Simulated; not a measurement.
**CaF2 (Fluorite): given cell or relaxed cell?**

How far does the choice of cell move the gap? The case is CaF2 (Fluorite).

Program: an electronic-structure code. Level of theory: PBE, HSE06 and G0W0, plane waves, PAW. Results are calculated unless marked as measured.

**1. The starting structure**

It takes space group Fm-3m (No. 225, cubic). Conventional cell: a = 5.462 Å, b = 5.462 Å, c = 5.462 Å, α = 90.00°, β = 90.00°, γ = 90.00°. Nearest to Ca lie 8 F at 2.37 Å. Nearest to F lie 4 Ca at 2.37 Å. Farther neighbours and most contacts between anions are not listed.

The cell and positions come from the Crystallography Open Database and are kept as given unless a step says otherwise. The default PAW set here is soft_2. Its files were made with PBE.

**2. PBE bands at the given cell**

The cheap functional maps the bands first; the places of the edges decide which points the dearer methods must see.

This step: DFT, PBE, plane waves, PAW.

input.yaml

```yaml
crystal:
  lattice:
    - [0.0, 2.731, 2.731]
    - [2.731, 0.0, 2.731]
    - [2.731, 2.731, 0.0]
  atoms:
    - { symbol: Ca, position: [0.0, 0.0, 0.0] }
    - { symbol: F, position: [0.25, 0.25, 0.25] }
    - { symbol: F, position: [0.75, 0.75, 0.75] }
kpoints:
  mp_grid: { grid: [8, 8, 8] }
  band_path:
    path:
      - [[0.0, 0.0, 0.0], [0.5, 0.0, 0.5], [0.625, 0.25, 0.625]]
      - [[0.375, 0.375, 0.75], [0.0, 0.0, 0.0], [0.5, 0.5, 0.5], [0.5, 0.25, 0.75], [0.5, 0.0, 0.5]]
    npoints: 10
hamiltonian:
  xc: pbe
scf:
  occupations: { method: fermi_dirac, width: 0.02 }
  n_extra_bands: 5
output:
  eigenvalues: true
  forces: true
  stress: true
  write_density: true
  write_potential: true
  elf: true
  volumetric_format: npy
```

Command:

```console
dft run input.yaml --threads 3 --pin off --max-ram 92160MiB --backend cuda --events-out ev --progress --plain --runs-dir out --devices 1 --max-vram 13GiB  # rebuilt from the run's record
```

Numbers of over 12 decimals in the logs are rounded to 6 here.

The log of the run:

```text
scf.n_extra_bands = 5 over 12 filled bands (N_el = 24.0): the run solves 17 bands
GPUs: using 1 of 1 available (devices: 1).
Engine: dft, x86_64-unknown-linux-gnu
Pseudopotentials: kind: paw
Pseudopotential: Ca, paw, valence charge 10, recommended cutoff 420 eV (normal), Ca.paw
Pseudopotential: F, paw, valence charge 7, recommended cutoff 420 eV (normal), F.paw
Functional definition: PBE
  parameter kappa = 0.804
  parameter beta = 0.066725
  exchange = pbe_x(kappa = kappa, mu = beta*pi^2/3)
  correlation = pbe_c(beta = beta)
device memory: the entry about to start is reckoned to put 0.8 GiB on a device that reports 71.5 GiB free (of which the cap on the GPU budget leaves the run 13.0 GiB)
GPU FFT provider: cuFFT
GPU libraries: cuBLAS 13.8.2, cuFFT 12.4.0, cuSOLVER 12.3.4
Crystal: 3 atoms, lattice volume = 40.738 Å³
Basis set: ecut = 420 eV, 821 PW (Γ), exchange–correlation on 54×54×54 points (8 copies of the dense FFT grid, shifted against one another)
Bands: 17, of which v1, the nominal top of the filled ones, is band 12 counted from 1 (11 counted from 0)
Symmetry: 48 space group operations
Space group: Fm-3m (ITA 225), of the structure as read, at distance tolerance 3.4e-5 Å
k-points: 29 of 512
Non-local potential: Ca, projectors of the file, l = 0: 3, l = 1: 2, l = 2: 2
Non-local potential: F, projectors of the file, l = 0: 2, l = 1: 2, l = 2: 1
PAW form: soft (Blöchl's): semilocal exchange-correlation on the pseudo side does not see the compensation charge
PAW one-centre angular grid: Ca, 110 points (default); XC on 64 Gauss nodes
PAW one-centre angular grid: F, 110 points (default); XC on 64 Gauss nodes
Initial density: superposition of atomic densities (neutral atoms: chi_scale 0, normalization atom), corrected by the library's trained network
Initial wavefunctions: pseudopotential atomic-orbital guess
GPU buffer pool allocated for 19683 grid points (all kernels)
GPU transforms: local potential and band sums: pruned to the plane-wave sphere, on 25×25×25
Functional: x = pbe(κ = 0.804, μ = 0.219515), c = pbe(β = 0.066725)
SCF iter   1: F=—  HF=-3439.803198 eV  |F-HF|=—  |Δ(HF+E_count)|=         —  Δρ=5.81e-4  dr2=4.37e-5  ethr=1.77e-3  ⟨swp⟩=7.4  Hψ=3061  notcnv=0
preconditioner: auto → none  [insulator: Δε(μ)=7.307 eV  Ē_g=18.698 eV  σ=0.020 eV  W_gap=1.00  n_scr=14 (ndim 8)  ℏωp=27.3 eV  f_vac=0.118  D(μ)=0.00/eV (n_scr^D=0)  ε∞_Penn≈3.1]
SCF iter   2: F=—  HF=-3439.803347 eV  |F-HF|=—  |Δ(HF+E_count)|=   1.50e-4  Δρ=4.80e-4  dr2=5.91e-5  ethr=1.82e-7  ⟨swp⟩=3.4  Hψ=1332  notcnv=0
SCF iter   3: F=—  HF=-3439.803371 eV  |F-HF|=—  |Δ(HF+E_count)|=   2.36e-5  Δρ=1.84e-4  dr2=4.76e-6  ethr=1.82e-7  ⟨swp⟩=2.0  Hψ=638  notcnv=0  defer=3
SCF iter   4: F=—  HF=-3439.803423 eV  |F-HF|=—  |Δ(HF+E_count)|=   5.16e-5  Δρ=1.11e-4  dr2=3.93e-6  ethr=1.98e-8  ⟨swp⟩=2.0  Hψ=793  notcnv=0  defer=3
SCF iter   5: F=—  HF=-3439.803422 eV  |F-HF|=—  |Δ(HF+E_count)|=   8.47e-7  Δρ=5.84e-5  dr2=1.09e-6  ethr=1.64e-8  ⟨swp⟩=2.0  Hψ=638  notcnv=0  defer=3
SCF iter   6: F=—  HF=-3439.803421 eV  |F-HF|=—  |Δ(HF+E_count)|=   2.77e-7  Δρ=2.27e-5  dr2=1.70e-7  ethr=4.55e-9  ⟨swp⟩=2.2  Hψ=579  notcnv=0  defer=3
SCF iter   7: F=-3439.803421 eV  HF=-3439.803421 eV  |F-HF|=1.34e-8  |Δ(HF+E_count)|=   4.74e-8  Δρ=6.86e-6  dr2=1.54e-8  ethr=4.17e-10  ⟨swp⟩=11.1  Hψ=3407  notcnv=0
SCF 1 converged in 7 iterations: F = -3439.803421 eV  dr2 = 1.54e-8
[...]
device memory: the entry about to start is reckoned to put 0.9 GiB on a device that reports 73.7 GiB free (of which the cap on the GPU budget leaves the run 13.0 GiB)
NSCF: frozen V_eff on 62 k-points, pencils in batches of 32, up to order 76
SCF converged after 7 iterations
Free energy (F): -3439.803421 eV
Harris-Foulkes:  -3439.803421 eV  (|F-HF|=1.34e-8)
Internal energy: -3439.803421 eV  (E = F + TS)
E sigma→0 (E₀):  -3439.803421 eV
Fermi energy:    6.992887 eV
--- Per-component energies (eV) ---
  E_band       = -186.474371
  E_kinetic    = 694.020006
  E_local      = -1788.711788  (includes V_loc(G=0)·N_el)
  E_nonlocal   = 210.140159
  E_hartree    = 636.789095
  E_xc         = -299.060004
  E_vxc        = -378.627907  (∫ρ·V_xc dr)
  E_paw        = -1259.594634  (= ΣΔE_a)
  E_vpaw       = -196.873004  (= ΣTr[D̂ρ^β])
  E_aug_tail   = 0.004108  (compensation charges beyond the density's cutoff)
  E_ewald      = -1633.390363
  E_smearing   = -0.000000  (= −TS)
  E_closure    = 0.000000  (closes the sum)
  Σ components = -3439.803421   (vs F -3439.803421, Δ=0.00e0)
--- Forces (eV/Å), atoms counted from 1 ---
  atom   1  Ca     0.00000000     0.00000000    -0.00000000
  atom   2  F      0.00000000     0.00000000     0.00000000
  atom   3  F      0.00000000    -0.00000000    -0.00000000
  max |Σ_I F_I| component: 8.10e-18 eV/Å
--- Stress (GPa, compression-positive) ---
        2.204717      -0.000000      -0.000000
       -0.000000       2.204717       0.000000
       -0.000000      -0.000000       2.204717
  P = ⅓ Tr σ = 2.2047 GPa (22.047 kbar)
--- Band table (eV; the first three rows and the last of 29) ---
  k-point 0: bands = [... 8 lower, 1.2228, 3.0718, 3.0718, 3.0718, 10.6271, 12.4974, 12.4974, 14.5514, ... 1 higher]
  k-point 1: bands = [... 8 lower, 1.3499, 2.8912, 3.0000, 3.0000, 11.0263, 12.5299, 12.5299, 14.4030, ... 1 higher]
  k-point 2: bands = [... 8 lower, 1.6497, 2.5138, 2.8182, 2.8182, 11.9287, 12.6070, 12.6070, 14.1677, ... 1 higher]
  k-point 28: bands = [... 8 lower, 2.2863, 2.2863, 3.0491, 3.2362, 11.7757, 13.0746, 13.2621, 13.2621, ... 1 higher]
```

Wall time 3.6 s (1 × NVIDIA H100 80GB HBM3 (shared by 6 runs) with 3 threads of AMD EPYC 7R13 (Zen 3), shared host); peak memory 0.91 GiB; 2.6 s of CPU time.

This step gave:

- pressure: 2.205 GPa
- filled bands: 12
- gap: 7.301 eV
- valence top at: X
- conduction bottom at: Γ
- least direct gap: 7.555 eV

The gap is indirect, with the least direct gap 0.25 eV higher.

**3. Relaxing cell and ions**

Gaps follow bond lengths, so the structure is brought to rest first.

input.yaml, the sections that differ from step 2:

```yaml
kpoints:
  mp_grid: { grid: [6, 6, 6] }
scf:
  occupations: { method: fermi_dirac, width: 0.02 }
relax:
  f_tol: 0.01
  max_steps: 60
  cell: {}
output:
  write_density: true
  write_potential: true
  elf: true
  volumetric_format: npy
# crystal, hamiltonian: as in step 2
```

The log of the run:

```text
GPUs: using 1 of 1 available (devices: 1).
[...]
GPU FFT provider: cuFFT
GPU libraries: cuBLAS 13.8.2, cuFFT 12.4.0, cuSOLVER 12.3.4
Crystal: 3 atoms, lattice volume = 40.738 Å³
Basis set: ecut = 420 eV, 821 PW (Γ), exchange–correlation on 54×54×54 points (8 copies of the dense FFT grid, shifted against one another)
Bands: 16, of which v1, the nominal top of the filled ones, is band 12 counted from 1 (11 counted from 0)
Symmetry: 48 space group operations
[...]
k-points: 16 of 216
[...]
GPU buffer pool allocated for 19683 grid points (all kernels)
[...]
SCF iter   1: F=—  HF=-3439.803228 eV  |F-HF|=—  |Δ(HF+E_count)|=         —  Δρ=6.77e-4  dr2=8.32e-5  ethr=1.77e-3  ⟨swp⟩=6.9  Hψ=1551  notcnv=0
[...]
SCF iter   7: F=-3439.803463 eV  HF=-3439.803463 eV  |F-HF|=6.43e-9  |Δ(HF+E_count)|=   8.32e-8  Δρ=4.47e-6  dr2=7.22e-9  ethr=4.17e-10  ⟨swp⟩=8.5  Hψ=1607  notcnv=0
SCF 1 converged in 7 iterations: F = -3439.803463 eV  dr2 = 7.22e-9
[...]
relax step   1: F+E_penalty+E_count = -3439.80346288 eV  Δ(F+E_penalty+E_count) = +0.000e0 eV  max|allowed force component| = 3.469e-18 eV/Å  Δτ_max = 0.0000 Å  P = +2.205 GPa  Ω = 40.738 Å³  (7 SCF iters, dr2 threshold 1.00e-7 eV, accepted)
[...]
relax step   2: F+E_penalty+E_count = -3439.80699861 eV  Δ(F+E_penalty+E_count) = -3.536e-3 eV  max|allowed force component| = 6.168e-18 eV/Å  Δτ_max = 0.0000 Å  P = +0.214 GPa  Ω = 41.632 Å³  energy of the carried Pulay correction = -3.136e-3 eV  (5 SCF iters, dr2 threshold 3.00e-7 eV, accepted)
[...]
relax step   4: F+E_penalty+E_count = -3439.81059696 eV  Δ(F+E_penalty+E_count) = -3.871e-3 eV  max|allowed force component| = 2.390e-17 eV/Å  Δτ_max = 0.0000 Å  P = +0.209 GPa  Ω = 41.731 Å³  stress off target by 2.09e-1 GPa  SCF on the basis re-selected at this cell (its energy is not comparable with the rows above)  (6 SCF iters)
[...]
relax step   6: F+E_penalty+E_count = -3439.81100752 eV  Δ(F+E_penalty+E_count) = -6.935e-4 eV  max|allowed force component| = 2.390e-17 eV/Å  Δτ_max = 0.0000 Å  P = +0.026 GPa  Ω = 41.830 Å³  stress off target by 2.61e-2 GPa  SCF on the basis re-selected at this cell (its energy is not comparable with the rows above)  (6 SCF iters)
[...]
SCF converged after 6 iterations
Free energy (F): -3439.811008 eV
[...]
Internal energy: -3439.811008 eV  (E = F + TS)
E sigma→0 (E₀):  -3439.811008 eV
Fermi energy:    6.660320 eV
[...]
--- Stress (GPa, compression-positive) ---
        0.026099      -0.000000      -0.000000
       -0.000000       0.026099      -0.000000
       -0.000000      -0.000000       0.026099
  P = ⅓ Tr σ = 0.0261 GPa (0.261 kbar)
--- Band table (eV; the first three rows and the last of 16) ---
  k-point 0: bands = [... 8 lower, 1.0527, 2.8238, 2.8238, 2.8238, 10.2194, 12.1406, 12.1406, 14.0918]
  k-point 1: bands = [... 8 lower, 1.2553, 2.5350, 2.7057, 2.7057, 10.8842, 12.1915, 12.1915, 13.8637]
  k-point 2: bands = [... 8 lower, 1.6460, 2.0606, 2.4382, 2.4382, 12.0923, 12.2924, 12.2924, 13.6850]
  k-point 15: bands = [... 8 lower, 1.7570, 2.3863, 2.7841, 3.0161, 11.3450, 12.6176, 12.7862, 13.1786]
--- Relaxed structure (4 steps of the walk, 4 accepted, 2 SCFs on fresh bases) ---
  F+E_penalty+E_count = -3439.81100752 eV   max|allowed force component| = 2.390e-17 eV/Å   (the final SCF, on the basis selected at the relaxed cell)
  cell:  # Å, volume = 41.8301 Å³
    - [0, 2.755199, 2.755199]
    - [2.755199, 0, 2.755199]
    - [2.755199, 2.755199, 0]
  atoms:
    - { symbol: Ca, position: [0, 0, 0] }
    - { symbol: F, position: [0.25, 0.25, 0.25] }
    - { symbol: F, position: [0.75, 0.75, 0.75] }
```

Elapsed: 10 s, on 1 × NVIDIA H100 80GB HBM3 (shared by 6 runs) with 3 threads; peak memory 0.92 GiB; 4.1 s of CPU time.

The steps of the relaxation:

```
step  energy less that of the first step (eV)  largest force component (eV/Å)  pressure (GPa)  volume (Å³)
   1                                   0.0000                          0.0000            2.21        40.74
   2                                  -0.0035                          0.0000            0.21        41.63
   3                                  -0.0033                          0.0000            0.01        41.73
  4*                                  -0.0071                          0.0000            0.21        41.73
   5                                  -0.0069                          0.0000            0.01        41.83
  6*                                  -0.0075                          0.0000            0.03        41.83
```

Relaxation steps marked * repeat the geometry before them on a plane-wave basis chosen anew for their cell, so energy and pressure can jump there.

The run keeps the 48 symmetry operations that it works with, so distortions that break them were not tested.

```
conventional cell, symmetrised  before  after  change
                         a (Å)   5.462  5.510  +0.9 %
                         b (Å)   5.462  5.510  +0.9 %
                         c (Å)   5.462  5.510  +0.9 %
              volume (Å³/atom)   13.58  13.94  +2.7 %
```

Final coordinates:

```
Ca F
1.0
     0.00000    2.75520    2.75520
     2.75520    0.00000    2.75520
     2.75520    2.75520    0.00000
Ca F
1 2
Direct
  0.00000 0.00000 0.00000
  0.25000 0.25000 0.25000
  0.75000 0.75000 0.75000
```

**4. PBE at the relaxed cell**

input.yaml

```yaml
crystal:
  lattice:
    - [0.0, 2.7551991925, 2.7551991925]
    - [2.7551991925, 0.0, 2.7551991925]
    - [2.7551991925, 2.7551991925, 0.0]
  atoms:
    - { symbol: Ca, position: [0.0, 0.0, 0.0] }
    - { symbol: F, position: [0.25, 0.25, 0.25] }
    - { symbol: F, position: [0.75, 0.75, 0.75] }
kpoints:
  mp_grid: { grid: [8, 8, 8] }
  band_path:
    path:
      - [[0.0, 0.0, 0.0], [0.5, 0.0, 0.5], [0.625, 0.25, 0.625]]
      - [[0.375, 0.375, 0.75], [0.0, 0.0, 0.0], [0.5, 0.5, 0.5], [0.5, 0.25, 0.75], [0.5, 0.0, 0.5]]
    npoints: 10
hamiltonian:
  xc: pbe
scf:
  occupations: { method: fermi_dirac, width: 0.02 }
  n_extra_bands: 5
output:
  eigenvalues: true
  forces: true
  stress: true
```

The log of the run:

```text
[...]
GPUs: using 1 of 1 available (devices: 1).
[...]
GPU FFT provider: cuFFT
GPU libraries: cuBLAS 13.8.2, cuFFT 12.4.0, cuSOLVER 12.3.4
Crystal: 3 atoms, lattice volume = 41.830 Å³
Basis set: ecut = 420 eV, 869 PW (Γ), exchange–correlation on 54×54×54 points (8 copies of the dense FFT grid, shifted against one another)
[...]
k-point 0: bands = [... 8 lower, 1.0525, 2.8236, 2.8236, 2.8236, 10.2194, 12.1407, 12.1407, 14.0918, ... 1 higher]
  k-point 1: bands = [... 8 lower, 1.1720, 2.6495, 2.7553, 2.7553, 10.6132, 12.1705, 12.1705, 13.9493, ... 1 higher]
  k-point 2: bands = [... 8 lower, 1.4531, 2.2833, 2.5796, 2.5796, 11.5119, 12.2423, 12.2423, 13.7213, ... 1 higher]
  k-point 28: bands = [... 8 lower, 2.0631, 2.0631, 2.8100, 2.9889, 11.4378, 12.6900, 12.8484, 12.8484, ... 1 higher]
[key lines of the parts left out:]
SCF converged after 7 iterations
Free energy (F): -3439.810693 eV
Fermi energy:    6.663777 eV
P = ⅓ Tr σ = 0.0239 GPa (0.239 kbar)
```

Run time: 4 s. Hardware: 1 × NVIDIA H100 80GB HBM3 (shared by 6 runs) with 3 threads; peak memory 0.91 GiB; 2.7 s of CPU time.

Numbers from this step:

```
pressure             : 0.02387 GPa
gap                  : 7.144 eV
valence top at       : X
conduction bottom at : Γ
least direct gap     : 7.396 eV
```

The gap is indirect, with the least direct gap 0.25 eV higher.

(Part 1 of 2 ends here.)

[Paths, hosts, dates, memory and timing lines, banners, echoed tables and standing remarks are left out of the program output.]

[Logs are printed without paths, hosts, clocks, repeated set-up lines and the standing remarks that a program may print on its own settings, such as how far it seeks lower states.]

[Runs of the session that timed out or met a known fault of the program may be left out.]

[Cells called generated may have been cut or substituted from an entry of the Crystallography Open Database or the Materials Project.]

[Hosts, paths, dates, database ids (printed as entryN), source tags and the programs' standing remarks are cut or masked in the printed files.]
